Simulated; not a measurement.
# WO2 (model structure): second-harmonic generation and kin

Aim: the second-order susceptibility of WO2 (model structure), which has no centre of inversion. The cell was made here by substitution or stacking, whether or not such a phase is known.

Main program and level: unnamed code; DFT, PBE, plane-wave PAW, default files, scalar-relativistic, independent-particle optical response without local fields.

This is a report of a sequence of runs, with most program output left out.

## 1. The structure

The cell holds 3 atoms: 1 W and 2 O. Cell: a = 2.580 Å, b = 2.580 Å, c = 28.871 Å, α = 90.0°, β = 90.0°, γ = 120.0°. All S replaced by O in a single layer of WS2. Vacuum lies along c. The height across the vacuum is the one that the program set for its solve, not the one typed.

## 2. Relaxation

Spectra hang on bond lengths, so the cell is first brought to its minimum.

This step: DFT, PBE, plane-wave PAW, default files, scalar-relativistic, relaxation.

Input file input.yaml:

```yaml
crystal:
  lattice:
    - [2.57990323, 0.0, 0.0]
    - [-1.28995161, 2.23426173, 0.0]
    - [0.0, 0.0, 19.125]
  atoms:
    - { symbol: W, position: [0.0, 0.0, 0.5] }
    - { symbol: O, position: [0.33333333, 0.66666667, 0.43371811] }
    - { symbol: O, position: [0.33333333, 0.66666667, 0.56628189] }
  periodic: [true, true, false]
kpoints:
  mp_grid: { grid: [12, 12, 1] }
scf:
  occupations: { method: fermi_dirac, width: 0.05 }
hamiltonian:
  xc: pbe
  pseudopotentials: { kind: paw }
output:
  forces: true
  stress: true
relax:
  f_tol: 0.02
  max_steps: 50
  cell: {}
```

Started as:

```sh
$ dft run input.yaml --threads 4 --pin off --max-ram 8192MiB --backend cpu --events-out ev --progress --plain --runs-dir out
```

The job ended after 21 s (4 threads of Intel Xeon Platinum 8488C (Sapphire Rapids), shared host; peak memory 0.49 GiB; 48 s of CPU time).

With the open boundary the program solves in a cell lengthened to 28.9 Å along the normal; volumes below are of that cell.

Step by step:

```tsv
step	energy less that of the first step (eV)	largest force component (eV/Å)	volume (Å³)
1	0.0000	1.7938	166.42
2	-1.2121	0.5116	183.12
3	-1.4877	0.1681	195.07
4	-1.4997	0.0433	198.21
5	-1.4997	0.0066	198.57
6*	-1.5861	0.0210	198.57
7	-1.5893	0.0018	200.55
8	-1.5892	0.0034	200.83
9*	-1.5911	0.0038	200.83
```

Relaxation steps marked * repeat the geometry before them on a plane-wave basis chosen anew for their cell, so energy and pressure can jump there.

Forces are held to the 12 operations that the run works with; a distortion that breaks them can't arise in this run.

```tsv
cell as run	before	after	change
a (Å)	2.580	2.834	+9.9 %
b (Å)	2.580	2.834	+9.9 %
```

The atoms that moved most (Å, along periodic axes as changes of fractional coordinates times the final cell, across vacuum about the mean position):

```tsv
atom	dx	dy	dz	length
O2	0.000	0.000	0.032	0.032
O3	0.000	0.000	-0.032	0.032
```

Final coordinates:

```
W O
1.0
     2.83412    0.00000    0.00000
    -1.41706    2.45442    0.00000
     0.00000    0.00000   28.87056
W O
1 2
Direct
  0.00000 0.00000 0.33122
  0.33333 0.66667 0.28842
  0.33333 0.66667 0.37402
```

The relaxation ends with a largest force component of 0.0038 eV/Å.

## 3. Ground state and bands

First the ground state: is it a metal or has it a gap?

This step: DFT, PBE, plane-wave PAW, default files, scalar-relativistic, ground state.

Input file input.yaml:

```yaml
crystal:
  lattice:
    - [2.8341158593, -3.2e-09, 0.0]
    - [-1.4170579269, 2.454416333, 0.0]
    - [0.0, 0.0, 17.47]
  atoms:
    - { symbol: W, position: [0.0, 0.0, 0.5] }
    - { symbol: O, position: [0.3333333333, 0.6666666667, 0.4292631814] }
    - { symbol: O, position: [0.3333333333, 0.6666666667, 0.5707368186] }
kpoints:
  mp_grid: { grid: [11, 11, 1] }
  band_path:
    path:
      - [0.0, 0.0, 0.0]
      - [0.5, 0.0, 0.0]
      - [0.33333333, 0.33333333, 0.0]
      - [0.0, 0.0, 0.0]
    npoints: 20
scf:
  occupations: { method: fermi_dirac, width: 0.05 }
  n_extra_bands: 7
hamiltonian:
  xc: pbe
  pseudopotentials: { kind: paw }
output:
  forces: true
  stress: true
  populations: true
  write_bands: true
```

Elapsed: 6.8 s, on 4 threads; peak memory 0.48 GiB.

Read-outs, printed or worked out from the files:

| Property | Result |
| --- | --- |
| free energy | -11520.5203 eV |
| Fermi energy | -0.1022 eV |
| gap by band count | 1.534 eV |
| electrons | 26 |
| symmetry operations | 12 |
| gap on the path | 1.370 eV |
| least direct gap on the path | 1.902 eV |

There is a gap, 1.37 eV on the path.

## 4. Spectrum

With the density converged, the vertical transitions are summed over the zone.

This step: DFT, PBE, plane-wave PAW, default files, scalar-relativistic, independent-particle optical response without local fields.

input.yaml, the sections that differ from step 3:

```yaml
kpoints:
  mp_grid: { grid: [11, 11, 1] }
scf:
  occupations: { method: fixed }
output:
  optics:
    e_range: [0, 15]
    de: 0.05
    sigma: 0.15
    nscf_kmesh: { grid: [21, 21, 1] }
    bands: { spectra_wanted_up_to: 15 }
# crystal, hamiltonian: as in step 3
```

It took 24 s on 4 threads; peak memory 0.82 GiB.

Numbers from this step:

| Item | Value |
| --- | --- |
| static polarisability along x | 4.305 Å |
| onset (0.5 % absorbance, or the direct gap if higher) | 1.902 eV |
| strongest absorbance peak | 8.911 eV |
| peak absorbance | 23.40 % |
| least direct gap on the mesh | 1.902 eV |
| bands summed | 38 |
| spectra valid up to | 20.02 eV |
| program's estimate of the k-sum error in Im epsilon | 0.06 % |
| electrons in the f-sum | 17.00 |

The absorbance of the free sheet, E ∥ x or y has structure finer than the step of the table below, so its rows give means over 0.5 eV, whole bins alone (the curve runs from 0 to 15 eV). Peaks (eV: height): 4.65: 20.2, 5.95: 10.4, 7.70: 19.2, 8.90: 23.4.

Absorbance of the free sheet, E ∥ x or y against photon energy; means over each step:

```tsv
photon energy (eV)	absorbance of the free sheet, E ∥ x or y (%)
1.0	0
1.5	0.0370
2.0	3.24
2.5	4.11
3.0	6.67
3.5	9.16
4.0	11.1
4.5	17.0
5.0	10.5
5.5	6.14
6.0	8.50
6.5	4.26
7.0	7.43
7.5	16.4
8.0	16.9
8.5	18.4
9.0	20.5
9.5	13.5
10.0	10.2
10.5	6.73
11.0	5.36
11.5	5.07
12.0	4.25
12.5	4.06
13.0	3.38
13.5	3.24
14.0	3.14
14.5	3.42
```

## 5. Second-order susceptibility

Perturbation theory gives the static χ(2) as a third derivative of the energy, with local fields and without empty bands; it vanishes with a centre of inversion.

This step: DFT, PBE, plane-wave PAW, default files, scalar-relativistic, static second-order response by perturbation theory.

input.yaml, the sections that differ from step 4:

```yaml
crystal:
  lattice:
    - [2.8341158593, -3.2e-09, 0.0]
    - [-1.4170579269, 2.454416333, 0.0]
    - [0.0, 0.0, 17.47]
  atoms:
    - { symbol: W, position: [0.0, 0.0, 0.5] }
    - { symbol: O, position: [0.3333333333, 0.6666666667, 0.4292631814] }
    - { symbol: O, position: [0.3333333333, 0.6666666667, 0.5707368186] }
  periodic: [true, true, false]
dielectric:
  raman: true
# kpoints, scf, hamiltonian: as in step 4
# output: removed
```

Run time: 7 min. Hardware: 4 threads; peak memory 2 GiB.

Read-outs, printed or worked out from the files:

- largest chi(2) component at low energy: 55.20 nm pm/V

Static second-order susceptibility; symmetry ties some of these components together, cell value times cell height. Chi2, by row:

```tsv
component	χ(2) (nm·pm/V)
xxy	55.2
yyy	-55.2
```

## 6. What came out

| Item | Value |
| --- | --- |
| gap on the path | 1.37 eV |
| least direct gap on the path | 1.90 eV |
| static polarisability along x | 4.30 Å |
| onset (0.5 % absorbance, or the direct gap if higher) | 1.90 eV |
| strongest absorbance peak | 8.91 eV |
| peak absorbance | 23.4 % |
| largest chi(2) component at low energy (second-order susceptibility) | 55.2 nm pm/V |

In words: The largest component at low energy is 55.2 nm pm/V. In the base spectrum excitons and phonon-assisted transitions are missing, and so are local fields; PBE gaps are as a rule too small, which pulls the onset down and the polarisability up. In the base run ε includes the program's bounded estimate of what the bands above those summed add. Spin-orbit coupling is left out although heavy atoms are present. In the base run the cell is 17.5 Å high, and the in-plane polarisability is (ε − 1) times that height over 4π; a run in another cell uses its own height.

[Logs are printed without paths, hosts, clocks, repeated set-up lines and the standing remarks that a program may print on its own settings, such as how far it seeks lower states.]

[Hosts, paths, dates, database ids (printed as entryN), source tags and the programs' standing remarks are cut or masked in the printed files.]
